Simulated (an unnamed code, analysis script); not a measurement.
## Easy axis and orbital moments of EuI

Aim: the energy of EuI against the direction of its moments, and how it hangs on mesh and method.

Main program and level: unnamed code; PBEsol with U = 4.2 eV on Eu f (ortho-atomic projectors), PAW set soft_1 (files made for PBE).

**1. Set-up**

The structure is trigonal, space group P-3m1 (No. 164). Conventional cell: a = 3.975 Å, b = 3.975 Å, c = 10.362 Å, α = 90.00°, β = 90.00°, γ = 120.00°. Nearest to Eu lie 3 I at 3.03 Å. Nearest to I lie 3 Eu at 3.03 Å. Invented: GdBr (P-3m1) with Eu for Gd, I for Br. Farther neighbours and most contacts between anions are not listed.

The cell was made by swapping elements in a known structure type, so the compound is hypothetical in this form.

The cell of this run holds 4 atoms, 2 of them with a starting moment; values «a cell» refer to the cell of the run in question.

**2. The collinear state**

The work starts on two spin channels, which tell the size of the moments.

Input file input.yaml:

```yaml
crystal:
  lattice:
    - [3.974835, 0.0, 0.0]
    - [-1.987418, 3.442308, 0.0]
    - [0.0, 0.0, 10.361731]
  atoms:
    - { symbol: Eu, position: [0.66666667, 0.33333333, 0.85941043], spin: 7.0 }
    - { symbol: Eu, position: [0.33333333, 0.66666667, 0.14058957], spin: 7.0 }
    - { symbol: I, position: [0.66666667, 0.33333333, 0.33186512] }
    - { symbol: I, position: [0.33333333, 0.66666667, 0.66813488] }
magnetization:
  spin_polarized: true
kpoints:
  mp_grid: { grid: [5, 5, 2] }
hamiltonian:
  xc: pbesol
  hubbard:
    projectors: ortho-atomic
    sites: [{ species: Eu, l: f, u_eff: 4.2 }]
  pseudopotentials: { kind: paw, paw: { folder: soft_1 }, xc_functional: pbe }
scf:
  occupations: { method: fermi_dirac, width: 0.02 }
  max_iter: 120
  convergence: { dr2_threshold: 1.0e-08 }
output:
  write_density: true
  write_potential: true
  elf: true
  volumetric_format: npy
```

The run is started by

```sh
$ dft run input.yaml --threads 4 --pin off --max-ram 8192MiB --backend cpu --events-out ev --progress --plain --runs-dir out
```

Numbers of over 12 decimals in the logs are rounded to 6 here.

Output:

```text
Engine: dft, aarch64-unknown-linux-gnu
Pseudopotentials: kind: paw
Pseudopotential: Eu, paw, valence charge 17, recommended cutoff 420 eV (normal), soft_1/Eu.paw
Pseudopotential: I, paw, valence charge 17, recommended cutoff 420 eV (normal), soft_1/I.paw
Functional definition: PBEsol
  exchange = pbesol_x
  correlation = pbesol_c
Crystal: 4 atoms, lattice volume = 141.775 Å³
Basis set: ecut = 420 eV, 2807 PW (Γ)
Bands: 50, of which v1, the nominal top of the filled ones, is band 34 counted from 1 (33 counted from 0)
Symmetry: 12 space group operations
Space group: P-3m1 (ITA 164), of the structure as read, at distance tolerance 5.2e-5 Å
Magnetic group: BNS 164.85 (UNI 1315), of the structure as read, at distance tolerance 5.2e-5 Å
k-points: 10 of 50
Non-local potential: Eu, projectors of the file, l = 0: 3, l = 1: 2, l = 2: 2, l = 3: 3
Non-local potential: I, projectors of the file, l = 0: 2, l = 1: 2, l = 2: 2, l = 3: 1
PAW form: soft (Blöchl's): semilocal exchange-correlation on the pseudo side does not see the compensation charge
PAW frozen core: Eu, regenerated for the run's functional, and the local potential with it (the file was generated under x = pbe(κ = 0.804, μ = 0.219515), c = pbe(β = 0.066725))
PAW frozen core: I, regenerated for the run's functional, and the local potential with it (the file was generated under x = pbe(κ = 0.804, μ = 0.219515), c = pbe(β = 0.066725))
PAW one-centre angular grid: Eu, 590 points (default); XC on 64 Gauss nodes
PAW one-centre angular grid: I, 590 points (default); XC on 64 Gauss nodes
Initial density: superposition of atomic densities (chi_scale 0.1, normalization cell)
Initial wavefunctions: pseudopotential atomic-orbital guess
Functional: x = pbesol(κ = 0.804, μ = 0.123457), c = pbesol(β = 0.046)
SCF iter   1: F=—  HF=-32196.349486 eV  |F-HF|=—  |Δ(HF+E_count)|=         —  Δρ=3.01e-2 (↑1.82e-2 ↓3.01e-2)  dr2=6.61e0  dr2_m=1.00e-1  M=14.171 μB ∫|m|=14.356 μB  β_m=0.30  ethr=3.10e-3  ⟨swp⟩=7.2  Hψ=4137  notcnv=0
preconditioner: auto → Resta (q_TF=auto, 2.414 Å⁻¹)  ε∞=4.3  [insulator: Δε(μ)=0.071 eV  Ē_g=10.580 eV  σ=0.020 eV  W_gap=0.71  n_scr=36 (ndim 8)  ℏωp=19.2 eV  f_vac=0.030  D(μ)=2.81/eV (n_scr^D=12)  ε∞_Penn≈4.3]
spin=Collinear: Resta preconditioning applied to the charge; magnetization (m = ρ↑ − ρ↓) channel mixes plain (no charge-response kernel on spin).
SCF iter   2: F=—  HF=-32196.291130 eV  |F-HF|=—  |Δ(HF+E_count)|=   5.84e-2  Δρ=2.05e-2 (↑6.72e-3 ↓2.05e-2)  dr2=1.26e0  dr2_m=1.17e-1  M=14.480 μB ∫|m|=14.601 μB  β_m=0.41  ethr=3.10e-3  ⟨swp⟩=3.6  Hψ=2303  notcnv=0
SCF iter   3: F=—  HF=-32197.017403 eV  |F-HF|=—  |Δ(HF+E_count)|=   7.26e-1  Δρ=9.71e-3 (↑6.25e-3 ↓9.71e-3)  dr2=3.57e-1  dr2_m=9.35e-3  M=14.597 μB ∫|m|=14.742 μB  β_m=0.59  ethr=1.86e-3  ⟨swp⟩=3.8  Hψ=2278  notcnv=0
SCF iter   4: F=—  HF=-32197.594915 eV  |F-HF|=—  |Δ(HF+E_count)|=   5.78e-1  Δρ=2.34e-3 (↑2.34e-3 ↓1.74e-3)  dr2=2.87e-2  dr2_m=1.64e-3  M=14.764 μB ∫|m|=14.935 μB  β_m=0.67  ethr=5.26e-4  ⟨swp⟩=4.7  Hψ=2814  notcnv=0
SCF iter   5: F=—  HF=-32197.589622 eV  |F-HF|=—  |Δ(HF+E_count)|=   5.29e-3  Δρ=7.89e-4 (↑6.83e-4 ↓7.89e-4)  dr2=4.02e-3  dr2_m=2.67e-4  M=14.794 μB ∫|m|=14.973 μB  β_m=0.69  ethr=4.23e-5  ⟨swp⟩=6.3  Hψ=2653  notcnv=0  defer=5
SCF iter   6: F=—  HF=-32197.599133 eV  |F-HF|=—  |Δ(HF+E_count)|=   9.51e-3  Δρ=1.25e-3 (↑1.25e-3 ↓4.39e-4)  dr2=1.98e-3  dr2_m=5.37e-4  M=14.802 μB ∫|m|=14.979 μB  β_m=0.85  ethr=5.91e-6  ⟨swp⟩=2.9  Hψ=1915  notcnv=0  defer=2
SCF iter   7: F=—  HF=-32197.601280 eV  |F-HF|=—  |Δ(HF+E_count)|=   2.15e-3  Δρ=3.84e-4 (↑3.84e-4 ↓3.78e-4)  dr2=4.24e-4  dr2_m=1.31e-4  M=14.840 μB ∫|m|=15.013 μB  β_m=0.79  ethr=2.91e-6  ⟨swp⟩=3.3  Hψ=2026  notcnv=0  defer=2
SCF iter   8: F=—  HF=-32197.602503 eV  |F-HF|=—  |Δ(HF+E_count)|=   1.22e-3  Δρ=5.09e-4 (↑4.74e-4 ↓5.09e-4)  dr2=6.58e-4  dr2_m=2.58e-4  M=14.907 μB ∫|m|=15.073 μB  β_m=0.89  ethr=6.23e-7  ⟨swp⟩=2.8  Hψ=1773  notcnv=0  defer=2
Initial density: handed on by an earlier stage of this run
iter 1 solved again at ethr=9.01e-7 eV; its pass at ethr=1.47e-6 eV (dr2=6.12e-4 eV) is discarded
SCF iter   1: F=—  HF=-32197.602591 eV  |F-HF|=—  |Δ(HF+E_count)|=         —  Δρ=4.85e-4 (↑4.72e-4 ↓4.85e-4)  dr2=5.79e-4  dr2_m=2.37e-4  M=14.903 μB ∫|m|=15.069 μB  ethr=9.01e-7  ⟨swp⟩=3.5  Hψ=9117  notcnv=0
iteration 1: the SCF starts in the orbital order of the open f shells that the search before it chose, by its bands or by converging an SCF in each of two, with that order's moments; no other order was found more than 0.2 meV higher (one found slightly lower counts as degenerate)
preconditioner: auto → Kerker (q_TF=auto, 2.414 Å⁻¹)  [metal: Δε(μ)=0.036 eV  Ē_g=12.583 eV  σ=0.020 eV  W_gap=0.41  n_scr=36 (ndim 8)  ℏωp=20.7 eV  f_vac=0.044  D(μ)=5.68/eV (n_scr^D=50)]
spin=Collinear: Kerker preconditioning applied to the charge; magnetization (m = ρ↑ − ρ↓) channel mixes plain (no charge-response kernel on spin).
[...]
preconditioner: auto → Resta (q_TF=auto, 2.414 Å⁻¹)  ε∞=3.7  [insulator: Δε(μ)=0.134 eV  Ē_g=12.574 eV  σ=0.020 eV  W_gap=0.60  n_scr=36 (ndim 8)  ℏωp=20.7 eV  f_vac=0.044  D(μ)=7.51/eV (n_scr^D=64)  ε∞_Penn≈3.7]
spin=Collinear: Resta preconditioning applied to the charge; magnetization (m = ρ↑ − ρ↓) channel mixes plain (no charge-response kernel on spin).
[...]
SCF iter  68: F=—  HF=-32197.631433 eV  |F-HF|=—  |Δ(HF+E_count)|=   2.12e-4  Δρ=1.56e-4 (↑1.43e-4 ↓1.56e-4)  dr2=4.40e-5  dr2_m=2.43e-5  M=15.556 μB ∫|m|=15.660 μB  β_m=0.00  ethr=2.49e-9  ⟨swp⟩=3.6  Hψ=2182  notcnv=0  defer=90  recentre
SCF iter  69: F=—  HF=-32197.631372 eV  |F-HF|=—  |Δ(HF+E_count)|=   6.08e-5  Δρ=1.27e-4 (↑1.16e-4 ↓1.27e-4)  dr2=2.91e-5  dr2_m=1.62e-5  M=15.544 μB ∫|m|=15.650 μB  β_m=0.00  ethr=2.49e-9  ⟨swp⟩=2.4  Hψ=1394  notcnv=0  defer=90
SCF iter  70: F=—  HF=-32197.631368 eV  |F-HF|=—  |Δ(HF+E_count)|=   4.46e-6  Δρ=1.25e-4 (↑1.14e-4 ↓1.25e-4)  dr2=2.79e-5  dr2_m=1.56e-5  M=15.543 μB ∫|m|=15.649 μB  β_m=0.00  ethr=2.49e-9  ⟨swp⟩=1.2  Hψ=907  notcnv=0  defer=90
SCF iter  71: F=—  HF=-32197.631363 eV  |F-HF|=—  |Δ(HF+E_count)|=   4.44e-6  Δρ=1.22e-4 (↑1.12e-4 ↓1.22e-4)  dr2=2.72e-5  dr2_m=1.50e-5  M=15.542 μB ∫|m|=15.649 μB  ethr=2.49e-9  ⟨swp⟩=6.4  Hψ=3468  notcnv=0
Mixer restart at iter 71: flushing history
iteration 71: the SCF's residuals had fallen too slowly under its mixing. It goes on by minimising its free energy, and can end on another state than longer mixing would; under `scf.algorithm: density_mixing` no SCF does so, but by `scf.convergence.dm_fallback`
SCF iter  72: F=—  HF=-32197.644266 eV  |F-HF|=—  |Δ(HF+E_count)|=   1.29e-2  Δρ=6.87e-4 (↑6.87e-4 ↓1.45e-4)  dr2=1.89e-3  dr2_m=1.46e-4  M=15.959 μB ∫|m|=16.016 μB  ethr=2.49e-9  ⟨swp⟩=10.1  Hψ=8862  notcnv=0
SCF iter  73: F=—  HF=-32197.643872 eV  |F-HF|=—  |Δ(HF+E_count)|=   3.94e-4  Δρ=1.31e-4 (↑1.31e-4 ↓5.47e-5)  dr2=6.86e-5  dr2_m=3.15e-6  M=15.960 μB ∫|m|=16.017 μB  ethr=2.49e-9  ⟨swp⟩=7.9  Hψ=5740  notcnv=0
SCF iter  74: F=—  HF=-32197.643849 eV  |F-HF|=—  |Δ(HF+E_count)|=   2.24e-5  Δρ=1.03e-5 (↑1.03e-5 ↓7.97e-6)  dr2=6.46e-7  dr2_m=2.35e-8  M=15.960 μB ∫|m|=16.017 μB  ethr=2.49e-9  ⟨swp⟩=5.7  Hψ=4392  notcnv=0
SCF iter  75: F=-32197.643849 eV  HF=-32197.643849 eV  |F-HF|=1.24e-9  |Δ(HF+E_count)|=   2.11e-7  Δρ=1.27e-6 (↑1.27e-6 ↓5.63e-7)  dr2=2.00e-9  dr2_m=8.07e-10  M=15.960 μB ∫|m|=16.017 μB  ethr=1.47e-11  ⟨swp⟩=3.9  Hψ=3500  notcnv=0
SCF iter  76: F=-32197.643849 eV  HF=-32197.643849 eV  |F-HF|=1.26e-9  |Δ(HF+E_count)|=  1.46e-11  Δρ=1.27e-6 (↑1.27e-6 ↓5.63e-7)  dr2=1.99e-9  dr2_m=8.07e-10  M=15.960 μB ∫|m|=16.017 μB  ethr=2.94e-12  ⟨swp⟩=3.6  Hψ=3832  notcnv=0
SCF 1 converged in 76 iterations: F = -32197.643849 eV  dr2 = 1.99e-9
  greatest PAW one-centre occupation: 1.001 electrons in one spin orbital (limit 2), on the Eu atom at site 1 (counted from 0), in its partial waves of l = 0
SCF converged after 84 iterations (8 of them in the search for the orbital order of the open f shells)
Magnetization: 15.9596 μB (41.9798 up, 26.0202 down)
Absolute magnetization: 16.0181 μB (∫|ρ↑−ρ↓|, with the PAW one-centre terms)
Spin contamination: 0.0248 ħ² per cell (⟨S²⟩ above its minimum at these occupations)
Per-site moments (μB) at R_I (Å): [(7.083991, 1.250804), (7.083991, 1.250804), (4.672879065109412e-5, 1.250804), (4.6728790651493736e-5, 1.250804)]
Free energy (F): -32197.643849 eV
Harris-Foulkes:  -32197.643849 eV  (|F-HF|=1.26e-9)
Internal energy: -32197.639779 eV  (E = F + TS)
E sigma→0 (E₀):  -32197.641814 eV
Entropy (-TS):   -0.004070 eV (-1.017 meV/atom)
Fermi energy:    9.632657 eV
--- Per-component energies (eV) ---
  E_band       = -755.197865
  E_kinetic    = 915.855903
  E_local      = -8787.005749  (includes V_loc(G=0)·N_el)
  E_nonlocal   = 1598.084132
  E_hartree    = 3739.677938
  E_xc         = -508.681462
  E_vxc        = -567.605068  (∫ρ·V_xc dr)
  E_hubbard    = 0.349104  (on-site DFT+U / exact-exchange correction)
  E_vhub       = -28.435845  (the Hubbard potential's part of the band-sum identity)
  E_paw        = -22143.078072  (= ΣΔE_a)
  E_vpaw       = -1365.445402  (= ΣTr[D̂ρ^β])
  E_aug_tail   = -0.004944  (compensation charges beyond the density's cutoff)
  E_ewald      = -7014.836353
  E_core_change = 1.999725  (= ΣΔE_core)
  E_smearing   = -0.004070  (= −TS)
  E_closure    = -0.000000  (closes the sum)
  Σ components = -32197.643849   (vs F -32197.643849, Δ=0.00e0)
--- Band table (eV; the first three rows and the last of 20) ---
  k-point 0 ↑: bands = [... 30 lower, 8.0527, 8.0527, 8.1754, 8.1754, 8.2190, 8.2265, 8.3250, 8.3250, ... 12 higher]
  k-point 1 ↑: bands = [... 30 lower, 8.0539, 8.0539, 8.1742, 8.1742, 8.2190, 8.2265, 8.3039, 8.3039, ... 12 higher]
  k-point 2 ↑: bands = [... 30 lower, 8.0564, 8.1109, 8.1200, 8.1512, 8.1554, 8.1757, 8.2060, 8.2703, ... 12 higher]
  k-point 9 ↓: bands = [... 30 lower, 13.0778, 13.9107, 14.4083, 14.7688, 15.0099, 15.4116, 15.8835, 16.0856, ... 12 higher]
Occupation matrices written to <dir>
```

It took 33 s on 4 threads of Arm Neoverse V1, shared host; peak memory 0.68 GiB; 2 min of CPU time.

The column dr2 measures how far the density is from self-consistency, as an energy; F and HF (Harris–Foulkes) agree once it is small.

Spin moment in the atom's sphere by atom:

| atom | spin moment in the atom's sphere (μB) |
| --- | --- |
| Eu1 | 7.08 |
| Eu2 | 7.08 |
| I3 | 0.00 |
| I4 | 0.00 |

Tables count atoms from 1; parts of the log count from 0.

The run ends ferromagnetic, with a net moment of 16.0 μB a cell. Only this order was typed.

Spin density in the ac plane at fractional y = 0.333, with atoms of Eu and I within 0.2 Å of it.

Values in e/Å³, 24 rows by 14 columns, each cell a mean:
```
 0  0  0  0  0  0  0  0  0  0  0  0  0  0
 0  0  0  0  0  0  0  0  1  1  1  0  0  0
 0  0  0  0  0  0  0  1  5  9  7  2  0  0
 0  0  0  0  0  0  0  2  6 12  9  3  0  0
 0  0  0  0  0  0  0  0  1  3  2  1  0  0
 0  0  0  0  0  0  0  0  0  0  0  0  0  0
 0  0  0  0  0  0  0  0  0  0  0  0  0  0
 0  0  0  0  0  0  0  0  0  0  0  0  0  0
 0  0  0  0  0  0  0  0  0  0  0  0  0  0
 0  0  0  0  0  0  0  0  0  0  0  0  0  0
 0  0  0  0  0  0  0  0  0  0  0  0  0  0
 0  0  0  0  0  0  0  0  0  0  0  0  0  0
 0  0  0  0  0  0  0  0  0  0  0  0  0  0
 0  0  0  0  0  0  0  0  0  0  0  0  0  0
 0  0  0  0  0  0  0  0  0  0  0  0  0  0
 0  0  0  0  0  0  0  0  0  0  0  0  0  0
 0  0  0  0  0  0  0  0  0  0  0  0  0  0
 0  0  0  0  0  0  0  0  0  0  0  0  0  0
 0  0  0  0  0  0  0  0  0  0  0  0  0  0
 0  0  0  0  0  0  0  0  0  0  0  0  0  0
 0  0  0  0  0  0  0  0  0  0  0  0  0  0
 0  0  0  0  0  0  0  0  0  0  0  0  0  0
 0  0  0  0  0  0  0  0  0  0  0  0  0  0
 0  0  0  0  0  0  0  0  0  0  0  0  0  0
```
Columns run along a (4.0 Å), rows up along c (10.4 Å). Atoms in or near the plane, at fractional coordinates: Eu at (0.67, 0.86), I at (0.67, 0.33).

Valence density in the ac plane at fractional y = 0.333, with atoms of Eu and I within 0.2 Å of it. It is the smooth field of the valence electrons, not physical close to the nuclei.

Values in e/Å³, 24 rows by 14 columns, each cell a mean:
```
 0  0  0  0  0  0  0  0  0  0  0  0  0  0
 0  0  0  0  0  0  0  1  2  3  3  1  1  0
 0  0  0  0  0  0  1  3  7 11  9  4  1  0
 0  0  0  0  0  0  1  4  9 14 11  5  2  1
 0  0  0  0  0  0  1  2  3  5  4  2  1  0
 0  0  0  0  0  0  0  0  1  1  1  0  0  0
 0  0  0  0  0  0  0  0  0  0  0  0  0  0
 0  0  0  0  0  0  0  0  0  0  0  0  0  0
 0  0  0  0  0  0  0  0  0  0  0  0  0  0
 0  0  0  0  0  0  0  0  0  0  0  0  0  0
 0  0  0  0  0  0  0  0  0  0  0  0  0  0
 0  0  0  0  0  0  0  0  0  0  0  0  0  0
 0  0  0  0  0  0  0  0  0  0  0  0  0  0
 0  0  0  0  0  0  0  0  1  1  1  0  0  0
 0  0  0  0  0  0  1  1  4  5  5  2  1  0
 0  0  0  0  0  0  1  4 10 13 11  6  1  1
 0  0  0  0  0  0  1  3  8 11  9  5  1  1
 0  0  0  0  0  0  0  1  2  2  2  1  1  0
 0  0  0  0  0  0  0  0  0  0  0  0  0  0
 0  0  0  0  0  0  0  0  0  0  0  0  0  0
 0  0  0  0  0  0  0  0  0  0  0  0  0  0
 0  0  0  0  0  0  0  0  0  0  0  0  0  0
 0  0  0  0  0  0  0  0  0  0  0  0  0  0
 0  0  0  0  0  0  0  0  0  0  0  0  0  0
```
Columns run along a (4.0 Å), rows up along c (10.4 Å). Atoms in or near the plane, at fractional coordinates: Eu at (0.67, 0.86), I at (0.67, 0.33).

ELF in the ac plane at fractional y = 0.333, with atoms of Eu and I within 0.2 Å of it. It is the smooth field of the valence electrons, not physical close to the nuclei.

Ten even steps from '0' (0.02) to '9' (0.75), each cell a mean:
```
34553223444322
12432258999863
11211379745995
11111389624895
12431258999963
47875213566421
89999631000025
99999862000147
99999862000147
89998641000025
45664210000001
00110001122100
00000257999863
51003799999999
83016997545689
84127984353479
84127985333479
52014898655799
11111368988874
12332124676521
23543112344211
12332113565421
21112234566532
33333332222223
```
Columns run along a (4.0 Å), rows up along c (10.4 Å). Atoms in or near the plane, at fractional coordinates: Eu at (0.67, 0.86), I at (0.67, 0.33).

**3. Denser mesh**

Levels at the Fermi energy are partly filled, so moments and energy differences can hang on the k-mesh, and the state is solved again on a denser one.

input.yaml, the sections that differ from step 2:

```yaml
crystal:
  lattice:
    - [3.974835, 0.0, 0.0]
    - [-1.987418, 3.442308, 0.0]
    - [0.0, 0.0, 10.361731]
  atoms:
    - { symbol: Eu, position: [0.66666667, 0.33333333, 0.85941043], spin: 7.08 }
    - { symbol: Eu, position: [0.33333333, 0.66666667, 0.14058957], spin: 7.08 }
    - { symbol: I, position: [0.66666667, 0.33333333, 0.33186512] }
    - { symbol: I, position: [0.33333333, 0.66666667, 0.66813488] }
kpoints:
  mp_grid: { grid: [11, 11, 4] }
basis:
  ecutwfc: 420.0
checkpoint:
  read: start
  write: ck
  compress: false
  write_wavefunctions: false
  write_every: 100000
# magnetization, hamiltonian, scf: as in step 2
# output: removed
```

Output:

```text
[...]
Absolute magnetization: 15.9595 μB (∫|ρ↑−ρ↓|, with the PAW one-centre terms)
[...]
Per-site moments (μB) at R_I (Å): [(7.077955, 1.250804), (7.077955, 1.250804), (-0.00481676, 1.250804), (-0.00481676, 1.250804)]
Free energy (F): -32197.634554 eV
[...]
Internal energy: -32197.629469 eV  (E = F + TS)
E sigma→0 (E₀):  -32197.632011 eV
Entropy (-TS):   -0.005085 eV (-1.271 meV/atom)
Fermi energy:    9.659721 eV
[...]
Occupation matrices written to <dir>
[key lines of the parts left out:]
SCF converged after 9 iterations
Magnetization: 15.8901 μB (41.9451 up, 26.0549 down)
```

Elapsed: 14 s, on 4 threads; peak memory 0.95 GiB; 51 s of CPU time.

Spin moment in the atom's sphere by atom:

| atom | spin moment in the atom's sphere (μB) |
| --- | --- |
| Eu1 | 7.08 |
| Eu2 | 7.08 |
| I3 | 0.00 |
| I4 | 0.00 |

The run ends ferromagnetic, with a net moment of 15.9 μB a cell, against 16.0 μB on the first mesh.

The folder named start holds the saved collinear state.

(Continued in part 2 of 3.)

[Logs and program files are shortened in this print: banners, set-up blocks, solver, clock and traceback lines can be left out without a mark of their own.]

[Logs are printed without paths, hosts, clocks, repeated set-up lines and the standing remarks that a program may print on its own settings, such as how far it seeks lower states.]

[Hosts, paths, dates, database ids (printed as entryN), source tags and the programs' standing remarks are cut or masked in the printed files.]
